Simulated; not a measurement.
# Effective band structure of P after a short run at 150 K, part 2 of 3

How much of the parent's band structure survives atomic motion in P after a short run at 150 K?

DFT, PBEsol, plane-wave PAW, default files, scalar-relativistic.

So far. Step 2 (Dynamics at 150 K): Beyond half the shortest lattice vector, 3.3 Å, g(r) counts periodic images.

## 3. Unfolding onto the small cell

The supercell folds the bands of 8 small cells together. Projecting each state on the small cell's wave vectors undoes that and gives the initial-state part of what angle-resolved photoemission maps, without matrix elements.

Contents of input.yaml:

```yaml
crystal:
  lattice:
    - [-6.6328, 0.0, 0.0]
    - [0.0, 0.0, 8.7586]
    - [0.0, 10.484, 4.3793]
  atoms:
    - { symbol: P, position: [0.4968391731, 0.392159291, 0.6147090316] }
    - { symbol: P, position: [0.5093220808, 0.9015725436, 0.6090164404] }
    - { symbol: P, position: [0.2461750232, 0.1678970618, 0.0941897812] }
    - { symbol: P, position: [0.243636661, 0.6634371675, 0.0968574783] }
    - { symbol: P, position: [-0.0017909981, 0.4000201433, 0.5982163039] }
    - { symbol: P, position: [-0.002655013, 0.9117452933, 0.5983235136] }
    - { symbol: P, position: [0.7450935591, 0.1657882963, 0.1032244174] }
    - { symbol: P, position: [0.7413837259, 0.6532338243, 0.1061904952] }
    - { symbol: P, position: [0.4949559289, 0.5129192372, 0.8973433201] }
    - { symbol: P, position: [0.4966558788, 0.0170131657, 0.8964942642] }
    - { symbol: P, position: [0.2572718477, 0.2570997878, 0.3899865988] }
    - { symbol: P, position: [0.2478143612, 0.7483348529, 0.4013867532] }
    - { symbol: P, position: [-0.0108679094, 0.5253228913, 0.8912374029] }
    - { symbol: P, position: [-0.0070116818, 0.0118999879, 0.9019457918] }
    - { symbol: P, position: [0.7475784175, 0.2595576252, 0.3946185568] }
    - { symbol: P, position: [0.7467151617, 0.7630205434, 0.3819483691] }
    - { symbol: P, position: [0.5029942383, 0.5800579372, 0.4050530867] }
    - { symbol: P, position: [0.5016684674, 0.0761622049, 0.4026667649] }
    - { symbol: P, position: [0.2402889636, 0.353653694, 0.8873571651] }
    - { symbol: P, position: [0.2461839078, 0.8532918983, 0.8954774025] }
    - { symbol: P, position: [-0.0046147666, 0.589453968, 0.3934555605] }
    - { symbol: P, position: [-0.0028713967, 0.0957910766, 0.3915665486] }
    - { symbol: P, position: [0.7421002234, 0.3539761612, 0.8892565642] }
    - { symbol: P, position: [0.7409473948, 0.8393239409, 0.898540054] }
    - { symbol: P, position: [0.4882986632, 0.4949623859, 0.0969516454] }
    - { symbol: P, position: [0.4951033962, 0.9982956941, 0.0959440373] }
    - { symbol: P, position: [0.2506600258, 0.2282112688, 0.5981070875] }
    - { symbol: P, position: [0.2456362912, 0.7422689325, 0.6048655064] }
    - { symbol: P, position: [-0.0066364024, 0.4893588048, 0.096611942] }
    - { symbol: P, position: [-0.0003030892, 0.995132729, 0.1035963072] }
    - { symbol: P, position: [0.7531315702, 0.2298958574, 0.601496169] }
    - { symbol: P, position: [0.7517017634, 0.742562134, 0.5901276948] }
kpoints:
  mp_grid: { grid: [4, 4, 2] }
scf:
  occupations: { method: fermi_dirac, width: 0.02 }
  n_extra_bands: 30
hamiltonian:
  xc: pbesol
  pseudopotentials: { kind: paw }
output:
  forces: true
  stress: true
  dos:
    projected:
      site_lists:
        P: [0, 1, 2, 3, 4, 5, 6, 7, 8, 9, 10, 11, 12, 13, 14, 15, 16, 17, 18, 19, 20, 21, 22, 23, 24, 25, 26, 27, 28, 29, 30, 31]
    de: 0.05
    e_range: [-30, 12]
    method: { smearing: { sigma: 0.1, scheme: gaussian } }
  eigenstates:
    kpoints:
      - [0.0, 0.0, 0.0]
      - [0.0, 0.0, 0.16666667]
      - [0.0, 0.0, 0.33333333]
      - [0.0, 0.0, 0.5]
      - [0.0, 0.0, -0.33333333]
      - [0.0, 0.0, -0.16666667]
      # [... 33 more points ...]
      - [-0.224984, 0.0, -0.5]
      - [-0.112492, 0.0, -0.5]
    e_range: [-7.0, 6.0]
    unfold: { supercell_matrix: [[-2, -2, 0], [0, 0, 2], [-1, 1, 1]] }
```

Command:

```sh
dft run input.yaml --threads 2 --pin off --max-ram 6144MiB --backend cpu --events-out ev --progress --plain --runs-dir out
```

Numbers of over 12 decimals in the logs are rounded to 6 here.

What it wrote:

```text
[...]
Crystal: 32 atoms, lattice volume = 609.058 Å³
Basis set: ecut = 420 eV, 11891 PW (Γ), exchange–correlation on 90×120×160 points (8 copies of the dense FFT grid, shifted against one another)
Bands: 110, of which v1, the nominal top of the filled ones, is band 80 counted from 1 (79 counted from 0)
Symmetry: 1 space group operations
[...]
k-points: 20 of 32 (time reversal used)
[...]
SCF iter   1: F=—  HF=-23680.659100 eV  |F-HF|=—  |Δ(HF+E_count)|=         —  Δρ=3.85e-3  dr2=9.19e-2  ethr=1.77e-3  ⟨swp⟩=8.4  Hψ=12233  notcnv=0  defer=139
[...]
SCF iter   8: F=-23680.640530 eV  HF=-23680.640530 eV  |F-HF|=1.97e-9  |Δ(HF+E_count)|=   3.04e-9  Δρ=7.79e-7  dr2=5.77e-9  ethr=6.25e-11  ⟨swp⟩=4.8  Hψ=6582  notcnv=0
SCF 1 converged in 8 iterations: F = -23680.640530 eV  dr2 = 5.77e-9
[...]
NSCF: frozen V_eff on 41 k-points
SCF converged after 8 iterations
Free energy (F): -23680.640530 eV
[...]
Internal energy: -23680.639889 eV  (E = F + TS)
E sigma→0 (E₀):  -23680.640209 eV
Entropy (-TS):   -0.000641 eV (-0.020 meV/atom)
Fermi energy:    7.557831 eV
[...]
--- Forces (eV/Å), atoms counted from 1 ---
  atom   1  P     -0.33565385    -0.58784901     0.01862684
  atom   2  P      0.49256371    -0.29249561     0.14858049
  atom   3  P     -0.01836503    -0.06961210     0.24326023
  atom   4  P      0.22720541     0.17741408     0.05979803
  atom   5  P     -0.19693716     0.06313668     0.11266030
  atom   6  P      0.14020206    -0.15618626     0.14851618
  atom   7  P     -0.09002786    -0.60108346    -0.07687407
  atom   8  P     -0.07572267    -0.37524419     0.28709430
  atom   9  P      0.30778927    -0.58097793     0.42036315
  atom  10  P     -0.27145148    -0.32089459     0.00528237
  atom  11  P      0.00712561     0.23894643     0.09656921
  atom  12  P     -0.34705789    -0.04562877     0.39196823
  atom  13  P     -0.17060978    -0.12686877    -0.14308252
  atom  14  P      0.35933881    -0.25558794     0.03988604
  atom  15  P      0.39049483     0.05128533    -0.03145721
  atom  16  P      0.12292556     0.62406833     0.24199841
  atom  17  P      0.45538377     0.18556686    -0.13364908
  atom  18  P     -0.16011241    -0.16932065     0.36056952
  atom  19  P      0.04929377     0.28705032    -0.05138613
  atom  20  P      0.18269547    -0.05598470    -0.45077886
  atom  21  P     -0.25677692     0.22955602    -0.42709327
  atom  22  P     -0.23496453     0.26700340    -0.32319134
  atom  23  P     -0.30410392     0.68420118    -0.47091882
  atom  24  P     -0.30461027     0.25436676     0.28177337
  atom  25  P     -0.07379256     0.46587885    -0.39406492
  atom  26  P     -0.09365890     0.41313708     0.13014589
  atom  27  P      0.21824639    -0.25866510     0.23666968
  atom  28  P     -0.19379842    -0.15032160    -0.45990866
  atom  29  P     -0.16138897     0.10986515     0.20006833
  atom  30  P      0.37020581     0.06202943    -0.06660750
  atom  31  P      0.30038596    -0.04513545    -0.07992376
  atom  32  P     -0.33482343    -0.02164988    -0.31488475
  max |Σ_I F_I| component: 9.67e-6 eV/Å
--- Stress (GPa, compression-positive) ---
       -1.686301       0.117790       0.168252
        0.117790      -1.352820       0.148300
        0.168252       0.148300      -1.241024
  P = ⅓ Tr σ = -1.4267 GPa (-14.267 kbar)
--- Band table (eV; the first three rows and the last of 20) ---
  k-point 0: bands = [... 76 lower, 6.2697, 6.3444, 6.3632, 7.3851, 7.8424, 8.0879, 8.1076, 8.1403, ... 26 higher]
  k-point 1: bands = [... 76 lower, 6.3726, 6.3970, 7.0221, 7.0716, 8.2035, 8.2415, 8.2669, 8.2862, ... 26 higher]
  k-point 2: bands = [... 76 lower, 6.1291, 6.8814, 6.9795, 7.1515, 7.8802, 7.8960, 8.1237, 8.2149, ... 26 higher]
  k-point 19: bands = [... 76 lower, 6.2919, 6.3185, 6.3460, 6.3712, 8.5007, 8.5899, 8.6346, 8.6514, ... 26 higher]
```

Elapsed: 6.1 min, on 2 threads of Arm Neoverse V2, shared host; peak memory 2.4 GiB; 12 min of CPU time.

This step gave:

- free energy: -23680.6405 eV
- energy at zero smearing: -23680.6402 eV
- smearing term TS: 6.41e-4 eV
- Fermi energy: 7.558 eV
- pressure: -1.427 GPa
- zero of energy: valence-band maximum
- share of occupied states in no projected shell: 0.0159 of the occupied states in the window

A(k,E), total over k along the path and E. Zero: top of the filled bands on the mesh.

Values in eV⁻¹, 12 rows by 16 columns, each cell a mean:
```
0.63 1.17 1.45 0.51 1.56 1.13 1.41 1.15 0.72 1.43 1.55 1.01 1.11 0.37 0.77 2.68
1.04 0.34 0.54 0.54 1.02 1.36 1.72 1.02 2.04 1.93 1.43 0.12 0.86 2.01 2.12 1.89
1.90 2.00 1.27 1.28 2.47 2.95 1.62 1.13 1.10 0.54 0.15 0.03 0.09 0.14 0.14 0.22
0.22 1.16 1.82 1.09 0.26 0.24 0.16 0.18 0.13 0.18 0.08 0.03 0.04 0.06 0.08 0.09
0.73 0.39 0.22 0.73 0.16 0.09 0.34 0.58 0.29 1.09 1.14 0.06 0.07 0.22 1.04 0.70
0.60 0.52 1.21 1.23 1.04 0.47 0.95 0.70 1.02 0.55 1.11 0.36 0.90 2.02 1.39 1.78
1.56 1.79 0.86 0.13 1.20 1.35 1.15 1.21 1.96 1.11 0.30 1.20 1.28 0.26 1.55 2.27
0.95 0.31 0.43 0.49 1.12 2.61 1.43 1.26 0.70 1.96 0.89 0.96 0.28 0.75 0.85 1.39
1.27 1.13 0.71 0.84 1.16 0.54 0.88 0.76 1.59 1.09 0.81 1.04 0.17 1.01 0.12 0.80
2.18 1.21 0.75 1.04 1.41 0.84 0.32 2.12 1.25 0.58 2.76 1.40 1.54 0.71 0.32 0.45
0.23 1.38 3.09 2.90 1.31 1.57 1.53 0.69 0.64 0.90 0.42 1.16 2.08 0.14 0.88 0.06
0.24 1.06 0.33 0.64 0.17 0.09 1.03 0.57 0.10 0.08 0.06 1.31 1.09 1.58 1.19 0.03
```
Columns: k along the path (Å⁻¹) from 0 to 5.11 (not evenly spaced); rows upwards: E (eV) from -6.63 to 2.70.

Peaks of A(k,E) at the labelled points: for each region the eleven nearest the zero at most, each over 6 % of that point's highest, and the highest may be left out; weight and spread sum the levels within three half widths or 0.3 eV, so near peaks share levels. Peaks of the spectral function, the first 40 of 63 rows:

| point | weight on | E (eV) | A (1/eV) | weight near the peak | rms spread of levels (eV) |
| --- | --- | --- | --- | --- | --- |
| Γ | total | -4.55 | 4.225 | 1.905 | 0.124 |
| Γ | total | -3.89 | 3.797 | 0.997 | 0.059 |
| Γ | total | -2.77 | 3.945 | 1.871 | 0.164 |
| Γ | total | -2.47 | 3.84 | 1.797 | 0.152 |
| Γ | total | -1.29 | 3.185 | 0.975 | 0.067 |
| Γ | total | 0.35 | 0.984 | 0.21 | 0.069 |
| Γ | total | 0.67 | 2.051 | 0.79 | 0.081 |
| Γ | total | 0.81 | 2.152 | 0.79 | 0.081 |
| Γ | total | 1.13 | 3.792 | 0.933 | 0.048 |
| Γ | total | 1.91 | 3.742 | 0.968 | 0.049 |
| Y | total | -5.35 | 3.258 | 1.984 | 0.131 |
| Y | total | -4.11 | 3.727 | 0.981 | 0.051 |
| Y | total | -2.25 | 2.37 | 0.969 | 0.111 |
| Y | total | -2.05 | 2.077 | 1.007 | 0.122 |
| Y | total | -1.51 | 3.751 | 0.949 | 0.049 |
| Y | total | -0.11 | 3.877 | 0.942 | 0 |
| Y | total | 0.35 | 3.178 | 0.971 | 0.112 |
| Y | total | 0.65 | 3.732 | 1.95 | 0.175 |
| Y | total | 1.47 | 0.301 | 0.08 | 0.124 |
| Y | total | 2.27 | 3.789 | 0.931 | 0 |
| C_0 | total | -5.31 | 2.411 | 1.022 | 0.113 |
| C_0 | total | -4.89 | 3.704 | 0.989 | 0.05 |
| C_0 | total | -3.55 | 3.425 | 1.353 | 0.155 |
| C_0 | total | -3.23 | 3.98 | 1.178 | 0.098 |
| C_0 | total | -2.73 | 2.956 | 1.022 | 0.115 |
| C_0 | total | -2.39 | 1.243 | 1.191 | 0.17 |
| C_0 | total | -2.17 | 3.413 | 0.985 | 0.098 |
| C_0 | total | 0.77 | 5.051 | 2.216 | 0.096 |
| C_0 | total | 0.89 | 5.258 | 2.863 | 0.127 |
| C_0 | total | 1.93 | 3.818 | 0.993 | 0.053 |
| C_0 | total | 2.55 | 3.219 | 0.944 | 0.053 |
| SIGMA_0 | total | -5.31 | 2.411 | 1.022 | 0.113 |
| SIGMA_0 | total | -4.89 | 3.704 | 0.989 | 0.05 |
| SIGMA_0 | total | -3.55 | 3.425 | 1.353 | 0.155 |
| SIGMA_0 | total | -3.23 | 3.98 | 1.178 | 0.098 |
| SIGMA_0 | total | -2.73 | 2.956 | 1.022 | 0.115 |
| SIGMA_0 | total | -2.39 | 1.243 | 1.191 | 0.17 |
| SIGMA_0 | total | -2.17 | 3.413 | 0.985 | 0.098 |
| SIGMA_0 | total | 0.77 | 5.051 | 2.216 | 0.096 |
| SIGMA_0 | total | 0.89 | 5.258 | 2.863 | 0.127 |

The DOS has structure finer than the step of the table below, so its rows give means over 0.5 eV, whole bins alone (the curve runs from -17.5 to 2.45 eV). Peaks (eV: height): total -9.45: 15.1, -5.45: 27.5, -4.15: 19.4, -3.55: 26.0, -2.35: 22.0, -1.15: 17.5, 2.25: 30.8; P 3p -5.45: 23.1, -4.15: 16.4, -3.55: 22.6, -2.35: 18.4, -1.15: 14.5, 1.15: 13.9, 2.25: 21.6; P 3s -14.65: 6.29, -13.65: 7.64, -13.15: 8.30, -12.75: 9.52, -10.05: 8.32, -9.45: 9.05, -8.65: 5.55.

DOS against E, zero at the top of the filled bands on the mesh; means over each step; values in states/eV/cell:

| E (eV) | total | P 3p | P 3s |
| --- | --- | --- | --- |
| -16.5 | 0 | 0 | 0 |
| -16.0 | 0.0891 | 0.00853 | 0.0803 |
| -15.5 | 4.20 | 0.713 | 3.48 |
| -15.0 | 6.31 | 1.50 | 4.79 |
| -14.5 | 6.33 | 1.70 | 4.61 |
| -14.0 | 7.69 | 2.24 | 5.42 |
| -13.5 | 9.03 | 2.52 | 6.47 |
| -13.0 | 10.7 | 2.89 | 7.75 |
| -12.5 | 12.0 | 3.33 | 8.59 |
| -12.0 | 5.02 | 1.34 | 3.65 |
| -11.5 | 3.11 | 1.01 | 2.08 |
| -11.0 | 2.87 | 1.06 | 1.79 |
| -10.5 | 5.22 | 2.17 | 2.99 |
| -10.0 | 12.7 | 4.90 | 7.66 |
| -9.5 | 12.9 | 5.12 | 7.70 |
| -9.0 | 7.28 | 3.08 | 4.12 |
| -8.5 | 7.22 | 3.22 | 3.93 |
| -8.0 | 3.39 | 1.63 | 1.73 |
| -7.5 | 3.64 | 1.95 | 1.65 |
| -7.0 | 5.15 | 3.34 | 1.75 |
| -6.5 | 10.9 | 9.38 | 1.33 |
| -6.0 | 13.7 | 12.6 | 0.939 |
| -5.5 | 21.9 | 18.9 | 2.72 |
| -5.0 | 13.5 | 11.5 | 1.82 |
| -4.5 | 14.3 | 11.9 | 2.15 |
| -4.0 | 17.3 | 15.1 | 1.92 |
| -3.5 | 21.7 | 19.0 | 2.21 |
| -3.0 | 15.1 | 13.2 | 1.46 |
| -2.5 | 16.9 | 14.4 | 1.99 |
| -2.0 | 18.9 | 15.5 | 2.78 |
| -1.5 | 15.5 | 12.8 | 2.28 |
| -1.0 | 11.5 | 9.55 | 1.58 |
| -0.5 | 3.43 | 2.88 | 0.417 |
| 0.0 | 1.05 | 0.828 | 0.154 |
| 0.5 | 7.17 | 5.20 | 1.20 |
| 1.0 | 16.0 | 11.2 | 2.53 |
| 1.5 | 17.0 | 11.9 | 2.48 |
| 2.0 | 25.9 | 19.0 | 2.65 |

This run's widths, added to any smearing of the DOS itself: Gaussian 0.45 eV, Lorentzian 0.05 eV. Table of intensity by binding energy, zero at the top of the filled bands on the mesh; values in % of the maximum within 13 eV:

| binding energy (eV) | 21.2 eV | 60 eV | 1486.7 eV | 2984.3 eV | 8047.8 eV |
| --- | --- | --- | --- | --- | --- |
| -1.0 | 0.293 | 0.312 | 0.242 | 0.190 | 0.151 |
| -0.5 | 0.581 | 0.613 | 0.471 | 0.367 | 0.290 |
| 0.0 | 3.89 | 4.07 | 3.09 | 2.39 | 1.88 |
| 0.5 | 16.9 | 17.3 | 12.5 | 9.44 | 7.18 |
| 1.0 | 49.9 | 51.7 | 38.5 | 29.5 | 22.9 |
| 1.5 | 70.7 | 73.9 | 56.0 | 43.3 | 34.0 |
| 2.0 | 84.2 | 87.8 | 66.4 | 51.3 | 40.2 |
| 2.5 | 77.3 | 78.7 | 56.0 | 41.9 | 31.5 |
| 3.0 | 72.6 | 72.3 | 48.6 | 35.1 | 25.1 |
| 3.5 | 98.6 | 98.6 | 66.7 | 48.3 | 34.9 |
| 4.0 | 82.8 | 83.6 | 58.3 | 43.0 | 31.8 |
| 4.5 | 66.5 | 69.3 | 52.2 | 40.3 | 31.5 |
| 5.0 | 66.4 | 68.7 | 50.9 | 38.9 | 30.1 |
| 5.5 | 95.9 | 97.8 | 69.7 | 52.1 | 39.2 |
| 6.0 | 68.4 | 66.7 | 41.8 | 28.8 | 19.3 |
| 6.5 | 50.3 | 51.5 | 37.1 | 28.0 | 21.2 |
| 7.0 | 21.7 | 27.0 | 28.3 | 25.1 | 22.7 |
| 7.5 | 12.2 | 17.8 | 22.7 | 21.2 | 20.2 |
| 8.0 | 11.7 | 18.6 | 25.7 | 24.6 | 23.7 |
| 8.5 | 19.9 | 33.4 | 48.3 | 46.6 | 45.4 |
| 9.0 | 22.0 | 38.5 | 57.3 | 55.6 | 54.4 |
| 9.5 | 33.7 | 61.4 | 94.2 | 92.0 | 90.4 |
| 10.0 | 32.4 | 60.0 | 92.8 | 90.8 | 89.4 |
| 10.5 | 15.5 | 27.9 | 42.4 | 41.3 | 40.5 |
| 11.0 | 6.20 | 14.6 | 23.0 | 22.6 | 22.4 |
| 11.5 | - | 16.3 | 27.0 | 26.7 | 26.6 |
| 12.0 | - | 27.2 | 47.5 | 47.5 | 47.6 |
| 12.5 | - | 55.6 | 96.7 | 96.8 | 96.8 |
| 13.0 | - | 52.0 | 91.0 | 91.1 | 91.2 |
| 13.5 | - | 44.9 | 78.0 | 78.0 | 78.0 |
| 14.0 | - | 38.2 | 65.8 | 65.7 | 65.6 |
| 14.5 | - | 31.7 | 55.7 | 55.8 | 55.9 |
| 15.0 | - | 31.3 | 56.6 | 57.0 | 57.3 |
| 15.5 | - | 20.0 | 38.2 | 38.8 | 39.2 |
| 16.0 | - | 1.98 | 3.81 | 3.87 | 3.92 |
| 16.5 | - | 0.321 | 0.551 | 0.550 | 0.550 |
| 17.0 | - | 0.197 | 0.325 | 0.322 | 0.320 |

Maxima picked by a test of local sharpness, so broad peaks and shoulders can be missing; peaks within 0.45 eV of a curve's cut are left out. Valence peaks, by row, the first 40 of 41 rows:

| photon energy (eV) | binding energy (eV) | height (% of the maximum within 13 eV) | main shell | its share (%) |
| --- | --- | --- | --- | --- |
| 21.2 | 9.628 | 34.72 | P 3p | 78.11 |
| 21.2 | 8.628 | 21.2 | P 3p | 81.37 |
| 21.2 | 5.478 | 97.02 | P 3p | 97.32 |
| 21.2 | 3.578 | 100 | P 3p | 97.85 |
| 21.2 | 2.228 | 86.81 | P 3p | 97.02 |
| 60 | 14.73 | 34.47 | P 3s | 74.82 |
| 60 | 13.63 | 45.21 | P 3s | 72.27 |
| 60 | 12.63 | 57.64 | P 3s | 72.68 |
| 60 | 9.628 | 63.3 | P 3s | 60.93 |
| 60 | 8.678 | 35.78 | P 3s | 56.2 |
| 60 | 7.678 | 18.29 | P 3p | 52.4 |
| 60 | 5.478 | 99.18 | P 3p | 86.7 |
| 60 | 3.578 | 100 | P 3p | 89.11 |
| 60 | 2.178 | 89.96 | P 3p | 85.14 |
| 1487 | 14.78 | 61.07 | P 3s | 93.12 |
| 1487 | 12.63 | 100 | P 3s | 92.27 |
| 1487 | 9.628 | 97.1 | P 3s | 87.5 |
| 1487 | 8.678 | 51.98 | P 3s | 85.21 |
| 1487 | 6.628 | 37.62 | P 3p | 51.13 |
| 1487 | 5.428 | 72.32 | P 3p | 57.87 |
| 1487 | 4.178 | 59.4 | P 3p | 58.05 |
| 1487 | 3.578 | 67.7 | P 3p | 64.57 |
| 1487 | 2.128 | 67.21 | P 3p | 55.59 |
| 2984 | 14.78 | 61.32 | P 3s | 96.2 |
| 2984 | 12.63 | 100 | P 3s | 95.72 |
| 2984 | 9.628 | 94.86 | P 3s | 92.91 |
| 2984 | 8.678 | 50.21 | P 3s | 91.51 |
| 2984 | 6.728 | 30.21 | P 3s | 69.42 |
| 2984 | 5.378 | 55.02 | P 3s | 58.76 |
| 2984 | 4.228 | 45.23 | P 3s | 58.44 |
| 2984 | 3.578 | 49.12 | P 3s | 50.65 |
| 2984 | 2.078 | 51.73 | P 3s | 60.29 |
| 8048 | 14.78 | 61.51 | P 3s | 98.45 |
| 8048 | 12.63 | 100 | P 3s | 98.25 |
| 8048 | 9.628 | 93.22 | P 3s | 97.05 |
| 8048 | 8.678 | 48.91 | P 3s | 96.43 |
| 8048 | 6.778 | 25.51 | P 3s | 86.47 |
| 8048 | 5.378 | 42.47 | P 3s | 78.14 |
| 8048 | 4.278 | 34.94 | P 3s | 78.47 |
| 8048 | 3.578 | 35.46 | P 3s | 72.02 |

[end of part 2 of 3]

[Logs are printed without paths, hosts, clocks, repeated set-up lines and the standing remarks that a program may print on its own settings, such as how far it seeks lower states.]

[Hosts, paths, dates, database ids (printed as entryN), source tags and the programs' standing remarks are cut or masked in the printed files.]

[Maps of the electrostatic potential energy from the program leave out the sawtooth potential of an applied field or a dipole correction, so their vacuum need not be flat; work functions include it.]
